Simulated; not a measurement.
# MnSb: parallel and opposed starts

Wanted: the moments of MnSb and the energy of each order that was tried.

Program: an electronic-structure code. Level of theory: PBEsol; plane-wave spin-polarised DFT, collinear, PAW, self-consistent single point; PAW set soft_1. Results are calculated unless marked as measured.

The database entry behind the starting cell differs from later determinations by our own check (a about 0.5 % long), so it need not match the best structure at ambient conditions.

### 1. Starting point

It takes space group P6_3/mmc (No. 194, hexagonal). The conventional cell has a = 4.150 Å, b = 4.150 Å, c = 5.780 Å, α = 90.00°, β = 90.00°, γ = 120.00°. Nearest to Mn lie 6 Sb at 2.80 Å and 2 Mn at 2.89 Å. Nearest to Sb lie 6 Mn at 2.80 Å. Farther neighbours are not listed.

### 2. Order 1, typed as ferro ++

The first start has every moment pointing the same way.

input.yaml reads:

```yaml
crystal:
  lattice:
    - [4.15, 0.0, 0.0]
    - [-2.075, 3.5940054257, 0.0]
    - [0.0, 0.0, 5.78]
  atoms:
    - { symbol: Mn, position: [0.0, 0.0, 0.0], spin: 3.5 }
    - { symbol: Mn, position: [0.0, 0.0, 0.5], spin: 3.5 }
    - { symbol: Sb, position: [0.3333333333, 0.6666666667, 0.25] }
    - { symbol: Sb, position: [0.6666666667, 0.3333333333, 0.75] }
magnetization:
  spin_polarized: true
kpoints:
  mp_grid: { grid: [12, 12, 8] }
hamiltonian:
  xc: pbesol
  pseudopotentials: { kind: paw, paw: { folder: soft_1 }, xc_functional: pbe }
scf:
  occupations: { method: fermi_dirac, width: 0.1 }
  lower_state_search: "off"
checkpoint:
  write: ground.run
  compress: false
  write_wavefunctions: false
  write_every: 100000
output:
  write_density: true
  write_potential: true
  elf: true
  volumetric_format: npy
```

The run is started by

```
dft run input.yaml --threads 4 --pin off --max-ram 8192MiB --backend cpu --events-out ev --progress --plain --runs-dir out
```

Numbers of over 12 decimals in the logs are rounded to 6 here.

Log:

```text
Engine: dft, aarch64-unknown-linux-gnu
Pseudopotentials: kind: paw
Pseudopotential: Mn, paw, valence charge 15, recommended cutoff 420 eV (normal), soft_1/Mn.paw
Pseudopotential: Sb, paw, valence charge 15, recommended cutoff 420 eV (normal), soft_1/Sb.paw
Functional definition: PBEsol
  exchange = pbesol_x
  correlation = pbesol_c
Crystal: 4 atoms, lattice volume = 86.209 Å³
Basis set: ecut = 420 eV, 1657 PW (Γ)
Bands: 41, of which v1, the nominal top of the filled ones, is band 30 counted from 1 (29 counted from 0)
Symmetry: 24 space group operations
Space group: P63/mmc (ITA 194), of the structure as read, at distance tolerance 4.4e-5 Å
Magnetic group: BNS 194.263 (UNI 1493), of the structure as read, at distance tolerance 4.4e-5 Å
k-points: 95 of 1152
Non-local potential: Mn, projectors of the file, l = 0: 3, l = 1: 2, l = 2: 3, l = 3: 1
Non-local potential: Sb, projectors of the file, l = 0: 2, l = 1: 2, l = 2: 2, l = 3: 1
PAW form: soft (Blöchl's): semilocal exchange-correlation on the pseudo side does not see the compensation charge
PAW frozen core: Mn, regenerated for the run's functional, and the local potential with it (the file was generated under x = pbe(κ = 0.804, μ = 0.219515), c = pbe(β = 0.066725))
PAW frozen core: Sb, regenerated for the run's functional, and the local potential with it (the file was generated under x = pbe(κ = 0.804, μ = 0.219515), c = pbe(β = 0.066725))
PAW one-centre angular grid: Mn, 590 points (default); XC on 64 Gauss nodes
PAW one-centre angular grid: Sb, 590 points (default); XC on 64 Gauss nodes
Initial density: superposition of atomic densities (chi_scale 0.1, normalization cell)
Starting moments: Σ|m| = 7 μB on 2 of 4 sites
Initial wavefunctions: pseudopotential atomic-orbital guess
Functional: x = pbesol(κ = 0.804, μ = 0.123457), c = pbesol(β = 0.046)
SCF iter   1: F=—  HF=-20554.170290 eV  |F-HF|=—  |Δ(HF+E_count)|=         —  Δρ=4.05e-2 (↑3.37e-2 ↓4.05e-2)  dr2=5.98e0  dr2_m=7.28e-2  M=6.092 μB ∫|m|=6.795 μB  β_m=0.30  ethr=3.10e-3  ⟨swp⟩=6.8  Hψ=31134  notcnv=0  defer=6
preconditioner: auto → Kerker (q_TF=auto, 2.568 Å⁻¹)  [metal: Δε(μ)=0.009 eV  Ē_g=7.315 eV  σ=0.100 eV  W_gap=0.02  n_scr=22 (ndim 8)  ℏωp=19.6 eV  f_vac=0.000  D(μ)=2.99/eV (n_scr^D=22)]
spin=Collinear: Kerker preconditioning applied to the charge; magnetization (m = ρ↑ − ρ↓) channel mixes plain (no charge-response kernel on spin).
SCF iter   2: F=—  HF=-20553.665782 eV  |F-HF|=—  |Δ(HF+E_count)|=   5.05e-1  Δρ=1.24e-2 (↑1.05e-2 ↓1.24e-2)  dr2=5.22e-1  dr2_m=3.15e-2  M=6.453 μB ∫|m|=7.138 μB  β_m=0.30  ethr=3.10e-3  ⟨swp⟩=2.2  Hψ=12374  notcnv=0  defer=313
Mixer restart at iter 2: flushing history
spin-set hold released at iteration 2 (the charge has settled, or the pull on large starting moments outlasts its swing): the magnetisation degrees of freedom join the quasi-Newton model from the next iteration; the mixer history was flushed
SCF iter   3: F=—  HF=-20553.604990 eV  |F-HF|=—  |Δ(HF+E_count)|=   6.08e-2  Δρ=9.48e-3 (↑8.94e-3 ↓9.48e-3)  dr2=4.14e-1  dr2_m=2.01e-2  M=6.464 μB ∫|m|=7.182 μB  β_m=0.64  ethr=8.70e-4  ⟨swp⟩=2.1  Hψ=9445  notcnv=0  defer=294
SCF iter   4: F=—  HF=-20553.584741 eV  |F-HF|=—  |Δ(HF+E_count)|=   2.02e-2  Δρ=1.36e-2 (↑9.42e-3 ↓1.36e-2)  dr2=3.55e-1  dr2_m=6.54e-3  M=6.647 μB ∫|m|=7.405 μB  β_m=0.50  ethr=6.90e-4  ⟨swp⟩=2.2  Hψ=11242  notcnv=0  defer=294
SCF iter   5: F=—  HF=-20553.532689 eV  |F-HF|=—  |Δ(HF+E_count)|=   5.21e-2  Δρ=4.83e-3 (↑2.45e-3 ↓4.83e-3)  dr2=1.87e-2  dr2_m=8.09e-3  M=6.633 μB ∫|m|=7.432 μB  β_m=0.75  ethr=5.91e-4  ⟨swp⟩=2.1  Hψ=12238  notcnv=0  defer=265
SCF iter   6: F=—  HF=-20553.533626 eV  |F-HF|=—  |Δ(HF+E_count)|=   9.37e-4  Δρ=1.59e-3 (↑1.59e-3 ↓1.52e-3)  dr2=7.63e-3  dr2_m=2.26e-5  M=6.682 μB ∫|m|=7.508 μB  β_m=0.80  ethr=3.12e-5  ⟨swp⟩=2.0  Hψ=10789  notcnv=0  defer=265
SCF iter   7: F=—  HF=-20553.533529 eV  |F-HF|=—  |Δ(HF+E_count)|=   9.66e-5  Δρ=6.47e-4 (↑6.47e-4 ↓6.29e-4)  dr2=1.47e-3  dr2_m=3.30e-6  M=6.684 μB ∫|m|=7.509 μB  β_m=0.90  ethr=1.27e-5  ⟨swp⟩=1.5  Hψ=7826  notcnv=0  defer=265
SCF iter   8: F=—  HF=-20553.533420 eV  |F-HF|=—  |Δ(HF+E_count)|=   1.09e-4  Δρ=1.89e-4 (↑1.75e-4 ↓1.89e-4)  dr2=1.18e-4  dr2_m=6.27e-7  M=6.688 μB ∫|m|=7.513 μB  β_m=0.95  ethr=2.44e-6  ⟨swp⟩=1.9  Hψ=8544  notcnv=0  defer=265
SCF iter   9: F=—  HF=-20553.533418 eV  |F-HF|=—  |Δ(HF+E_count)|=   1.99e-6  Δρ=5.21e-5 (↑5.21e-5 ↓2.59e-5)  dr2=4.22e-6  dr2_m=5.20e-7  M=6.687 μB ∫|m|=7.512 μB  β_m=0.97  ethr=1.96e-7  ⟨swp⟩=1.7  Hψ=8838  notcnv=0  defer=265
SCF iter  10: F=—  HF=-20553.533421 eV  |F-HF|=—  |Δ(HF+E_count)|=   2.63e-6  Δρ=1.43e-5 (↑6.23e-6 ↓1.43e-5)  dr2=3.10e-7  dr2_m=5.51e-8  M=6.687 μB ∫|m|=7.512 μB  β_m=0.99  ethr=7.03e-9  ⟨swp⟩=2.1  Hψ=9745  notcnv=0  defer=265
SCF iter  11: F=-20553.533421 eV  HF=-20553.533421 eV  |F-HF|=3.33e-9  |Δ(HF+E_count)|=   8.25e-9  Δρ=1.69e-6 (↑1.69e-6 ↓1.55e-6)  dr2=6.56e-9  dr2_m=3.86e-10  M=6.687 μB ∫|m|=7.512 μB  ethr=1.67e-10  ⟨swp⟩=8.9  Hψ=23880  notcnv=0
SCF 1 converged in 11 iterations: F = -20553.533421 eV  dr2 = 6.56e-9
  greatest PAW one-centre occupation: 1.000 electrons in one spin orbital (limit 2), on the Mn atom at site 1 (counted from 0), in its partial waves of l = 0
SCF converged after 11 iterations
Magnetization: 6.6869 μB (33.3434 up, 26.6566 down)
Absolute magnetization: 7.5184 μB (∫|ρ↑−ρ↓|, with the PAW one-centre terms)
Spin contamination: 0.3178 ħ² per cell (⟨S²⟩ above its minimum at these occupations)
Per-site moments (μB) at R_I (Å): [(3.412074, 1.154179), (3.412074, 1.154179), (-0.120595, 1.154179), (-0.120595, 1.154179)]
Free energy (F): -20553.533421 eV
Harris-Foulkes:  -20553.533421 eV  (|F-HF|=3.33e-9)
Internal energy: -20553.457152 eV  (E = F + TS)
E sigma→0 (E₀):  -20553.495286 eV
Entropy (-TS):   -0.076269 eV (-19.067 meV/atom)
Fermi energy:    12.014200 eV
--- Per-component energies (eV) ---
  E_band       = -834.955252
  E_kinetic    = 957.643325
  E_local      = -7845.437310  (includes V_loc(G=0)·N_el)
  E_nonlocal   = 1714.937301
  E_hartree    = 3110.632622
  E_xc         = -408.894541
  E_vxc        = -454.474764  (∫ρ·V_xc dr)
  E_paw        = -11541.167330  (= ΣΔE_a)
  E_vpaw       = -1428.894781  (= ΣTr[D̂ρ^β])
  E_aug_tail   = 0.000469  (compensation charges beyond the density's cutoff)
  E_ewald      = -6542.174698
  E_core_change = 1.003011  (= ΣΔE_core)
  E_smearing   = -0.076269  (= −TS)
  E_closure    = -0.000000  (closes the sum)
  Σ components = -20553.533421   (vs F -20553.533421, Δ=0.00e0)
--- Band table (eV; the first three rows and the last of 190) ---
  k-point 0 ↑: bands = [... 26 lower, 9.4455, 9.4455, 10.1801, 10.1801, 11.5254, 12.4766, 12.4766, 14.2772, ... 7 higher]
  k-point 1 ↑: bands = [... 26 lower, 9.3934, 9.3934, 10.0940, 10.0940, 11.4462, 12.6122, 12.6122, 14.1039, ... 7 higher]
  k-point 2 ↑: bands = [... 26 lower, 9.2472, 9.2472, 9.9026, 9.9026, 11.2667, 12.9464, 12.9464, 13.1402, ... 7 higher]
  k-point 94 ↓: bands = [... 26 lower, 12.4963, 12.4963, 12.6839, 12.6839, 13.1261, 13.1261, 13.3809, 13.3809, ... 7 higher]
```

It took 12 s on 4 threads of Arm Neoverse V1, shared host; peak memory 0.72 GiB; 46 s of CPU time.

Reading the cycles: dr2 is the Hartree energy of the density residual (eV), the measure of convergence; HF is the Harris–Foulkes estimate of the energy, which meets the free energy F at convergence.

Site moment by atom:

| atom | site moment (μB) |
| --- | --- |
| Mn1 | 3.41 |
| Mn2 | 3.41 |
| Sb3 | -0.12 |
| Sb4 | -0.12 |

The run ends ferromagnetic, with moments up to 3.41 μB.

Spin density in the ac plane at fractional y = 0.000, with atoms of Mn within 0.2 Å of it.

Values in e/Å³, 19 rows by 14 columns, each cell a mean:
```
4.2 2.4 0.6 0.2 0.0 0.0 0.0 0.0 0.0 0.0 0.1 0.2 1.1 3.0
1.3 0.8 0.3 0.1 0.0 0.0 0.0 0.0 0.0 0.0 0.0 0.1 0.4 1.0
0.2 0.1 0.1 0.0 0.0 0.0 0.0 0.0 0.0 0.0 0.0 0.0 0.1 0.2
0.0 0.0 0.0 0.0 0.0 0.0 0.0 0.0 0.0 0.0 0.0 0.0 0.0 0.0
0.0 0.0 0.0 0.0 0.0 0.0 0.0 0.0 0.0 0.0 0.0 0.0 0.0 0.0
0.0 0.0 0.0 0.0 0.0 0.0 0.0 0.0 0.0 0.0 0.0 0.0 0.0 0.0
0.3 0.2 0.1 0.0 0.0 0.0 0.0 0.0 0.0 0.0 0.0 0.1 0.1 0.2
1.5 0.9 0.3 0.1 0.0 0.0 0.0 0.0 0.0 0.0 0.1 0.1 0.5 1.1
5.0 2.8 0.6 0.2 0.0 0.0 0.0 0.0 0.0 0.0 0.1 0.2 1.2 3.5
5.9 3.2 0.7 0.2 0.0 0.0 0.0 0.0 0.0 0.0 0.1 0.3 1.4 4.1
2.5 1.5 0.4 0.1 0.0 0.0 0.0 0.0 0.0 0.0 0.1 0.2 0.7 1.8
0.5 0.4 0.1 0.1 0.0 0.0 0.0 0.0 0.0 0.0 0.0 0.1 0.2 0.4
0.1 0.1 0.0 0.0 0.0 0.0 0.0 0.0 0.0 0.0 0.0 0.0 0.1 0.1
0.0 0.0 0.0 0.0 0.0 0.0 0.0 0.0 0.0 0.0 0.0 0.0 0.0 0.0
0.0 0.0 0.0 0.0 0.0 0.0 0.0 0.0 0.0 0.0 0.0 0.0 0.0 0.0
0.1 0.1 0.0 0.0 0.0 0.0 0.0 0.0 0.0 0.0 0.0 0.0 0.1 0.1
0.6 0.4 0.2 0.1 0.0 0.0 0.0 0.0 0.0 0.0 0.0 0.1 0.2 0.5
3.2 1.8 0.5 0.2 0.0 0.0 0.0 0.0 0.0 0.0 0.1 0.2 0.9 2.3
6.3 3.4 0.7 0.2 0.1 0.0 0.0 0.0 0.0 0.0 0.1 0.3 1.5 4.3
```
Columns run along a (4.1 Å), rows up along c (5.8 Å). Atoms in or near the plane, at fractional coordinates: Mn at (0.00, 0.00), Mn at (0.00, 0.50).

Valence density in the ac plane at fractional y = 0.000, with atoms of Mn within 0.2 Å of it. It is the smooth field of the valence electrons, not physical close to the nuclei.

Ten steps, logarithmic in the rise over the least value, from '0' (0 e/Å³) to '9' (26 e/Å³), each cell a mean:
```
97410000000268
65210000000146
22100000000012
10000000000000
00000000000000
10000000000001
32100000000013
76310000000146
98410000000268
98520000000269
87310000000157
43100000000124
11000000000001
00000000000000
00000000000000
21000000000011
54200000000124
87410000000257
98520000000269
```
Columns run along a (4.1 Å), rows up along c (5.8 Å). Atoms in or near the plane, at fractional coordinates: Mn at (0.00, 0.00), Mn at (0.00, 0.50).

ELF in the ac plane at fractional y = 0.000, with atoms of Mn within 0.2 Å of it. It is the smooth field of the valence electrons, not physical close to the nuclei.

Ten even steps from '0' (0.16) to '9' (0.78), each cell a mean:
```
87300222210047
54102333331024
10014544543100
00235544454310
22345544455422
00135544554210
11013444442001
64101333330025
97300122210158
98300111110158
75201233320036
32003444442002
00024544554200
12345544455421
11245544455321
00024544553100
32002444441012
86200222220047
98300111110158
```
Columns run along a (4.1 Å), rows up along c (5.8 Å). Atoms in or near the plane, at fractional coordinates: Mn at (0.00, 0.00), Mn at (0.00, 0.50).

### 3. Start 2: antiferro +−

Now an order with opposed moments, at the same cutoff and smearing.

input.yaml, the sections that differ from step 2:

```yaml
crystal:
  lattice:
    - [4.15, 0.0, 0.0]
    - [-2.075, 3.5940054257, 0.0]
    - [0.0, 0.0, 5.78]
  atoms:
    - { symbol: Mn, position: [0.0, 0.0, 0.0], spin: 3.5 }
    - { symbol: Mn, position: [0.0, 0.0, 0.5], spin: -3.5 }
    - { symbol: Sb, position: [0.3333333333, 0.6666666667, 0.25] }
    - { symbol: Sb, position: [0.6666666667, 0.3333333333, 0.75] }
# magnetization, kpoints, hamiltonian, scf, checkpoint: as in step 2
# output: removed
```

Log:

```text
[...]
Crystal: 4 atoms, lattice volume = 86.209 Å³
Basis set: ecut = 420 eV, 1657 PW (Γ)
Bands: 41, of which v1, the nominal top of the filled ones, is band 30 counted from 1 (29 counted from 0)
Symmetry: 12 space group operations
[...]
k-points: 131 of 1152
[...]
Starting moments: Σ|m| = 7 μB on 2 of 4 sites
Starting magnetic order: altermagnet, g-wave, bulk spin-momentum locking; spin-degenerate planes through Γ normal to [0 0 1], [1 -1 0], [1 2 0], [2 1 0] of the run's lattice
[...]
SCF iter   1: F=—  HF=-20553.952700 eV  |F-HF|=—  |Δ(HF+E_count)|=         —  Δρ=3.75e-2 (↑3.75e-2 ↓3.75e-2)  dr2=6.01e0  dr2_m=7.22e-2  M=-0.000 μB ∫|m|=6.641 μB  β_m=0.30  ethr=3.10e-3  ⟨swp⟩=6.2  Hψ=43231  notcnv=0  defer=65
[...]
SCF iter  15: F=-20553.330618 eV  HF=-20553.330618 eV  |F-HF|=3.27e-8  |Δ(HF+E_count)|=   2.01e-7  Δρ=3.38e-6 (↑3.38e-6 ↓2.51e-6)  dr2=3.46e-8  dr2_m=1.92e-10  M=-0.000 μB ∫|m|=7.230 μB  ethr=2.76e-11  ⟨swp⟩=1.0  Hψ=30788  notcnv=0
SCF 1 converged in 15 iterations: F = -20553.330618 eV  dr2 = 3.46e-8
[...]
SCF converged after 15 iterations
an eigenvalue changed by more than its tolerance at an iteration that met the thresholds in force, so the SCF went on 2 times, its first undamped step at iteration 13: the last check found none over its tolerance
Magnetization: -0.0000 μB (30.0000 up, 30.0000 down)
Absolute magnetization: 7.2362 μB (∫|ρ↑−ρ↓|, with the PAW one-centre terms)
[...]
Per-site moments (μB) at R_I (Å): [(3.347466, 1.154179), (-3.347473, 1.154179), (7.143578694791376e-7, 1.154179), (7.143578695431021e-7, 1.154179)]
Free energy (F): -20553.330618 eV
[...]
Internal energy: -20553.210057 eV  (E = F + TS)
E sigma→0 (E₀):  -20553.270338 eV
Entropy (-TS):   -0.120562 eV (-30.140 meV/atom)
Fermi energy:    11.984544 eV
[...]
```

Elapsed: 20 s, on 4 threads; peak memory 0.85 GiB; 77 s of CPU time.

Site moment by atom:

| atom | site moment (μB) |
| --- | --- |
| Mn1 | 3.35 |
| Mn2 | -3.35 |
| Sb3 | 0.00 |
| Sb4 | 0.00 |

The run ends antiferromagnetic, with moments up to 3.35 μB, 50.7 meV an atom above the first run in free energy.

### 4. Start 3: antiferro q=(0,1/2,0) +−−+

Wavevectors q are in fractions of the reciprocal vectors of the first cell as typed.

The cell is doubled to 8 atoms to hold this order.

input.yaml, the sections that differ from step 3:

```yaml
crystal:
  lattice:
    - [4.15, 0.0, 0.0]
    - [-4.15, 7.1880108514, 0.0]
    - [0.0, 0.0, 5.78]
  atoms:
    - { symbol: Mn, position: [0.0, 0.0, 0.0], spin: 3.5 }
    - { symbol: Mn, position: [0.0, 0.5, 0.0], spin: -3.5 }
    - { symbol: Mn, position: [0.0, 0.0, 0.5], spin: -3.5 }
    - { symbol: Mn, position: [0.0, 0.5, 0.5], spin: 3.5 }
    - { symbol: Sb, position: [0.3333333333, 0.3333333334, 0.25] }
    - { symbol: Sb, position: [0.3333333333, 0.8333333333, 0.25] }
    - { symbol: Sb, position: [0.6666666667, 0.1666666666, 0.75] }
    - { symbol: Sb, position: [0.6666666667, 0.6666666666, 0.75] }
kpoints:
  mp_grid: { grid: [12, 6, 8] }
# magnetization, hamiltonian, scf, checkpoint: as in step 3
```

Log:

```text
[...]
Crystal: 8 atoms, lattice volume = 172.419 Å³
Basis set: ecut = 420 eV, 3343 PW (Γ)
Bands: 81, of which v1, the nominal top of the filled ones, is band 60 counted from 1 (59 counted from 0)
Symmetry: 8 space group operations
[...]
k-points: 125 of 576
[...]
Starting moments: Σ|m| = 14 μB on 4 of 8 sites
[...]
Per-site moments (μB) at R_I (Å): [(3.385530, 1.154179), (-3.385530, 1.154179), (-3.385530, 1.154179), (3.385530, 1.154179), (5.955471446788245e-17, 1.154179), (-8.569134542351237e-17, 1.154179), (-2.1923452680040086e-16, 1.154179), (8.052484149195517e-18, 1.154179)]
Free energy (F): -41106.674630 eV
[...]
Internal energy: -41106.481806 eV  (E = F + TS)
E sigma→0 (E₀):  -41106.578218 eV
Entropy (-TS):   -0.192824 eV (-24.103 meV/atom)
Fermi energy:    12.009720 eV
[...]
[key lines of the parts left out:]
SCF converged after 11 iterations
Magnetization: 0.0000 μB (60.0000 up, 60.0000 down)
```

The job ended after 30 s (4 threads; peak memory 2 GiB; 2 min of CPU time).

Site moment by atom:

| atom | site moment (μB) |
| --- | --- |
| Mn1 | 3.39 |
| Mn2 | -3.39 |
| Mn3 | -3.39 |
| Mn4 | 3.39 |
| Sb5 | 0.00 |
| Sb6 | 0.00 |
| Sb7 | 0.00 |
| Sb8 | 0.00 |

The run ends antiferromagnetic, with moments up to 3.39 μB, 49.0 meV an atom above the first run in free energy.

[end of part 1 of 2]

[Logs and program files are shortened in this print: banners, set-up blocks, solver, clock and traceback lines can be left out without a mark of their own.]

[Logs are printed without paths, hosts, clocks, repeated set-up lines and the standing remarks that a program may print on its own settings, such as how far it seeks lower states.]

[Hosts, paths, dates, database ids (printed as entryN), source tags and the programs' standing remarks are cut or masked in the printed files.]

[Where a cell is said to come from a database of computed structures, the database is the Materials Project.]
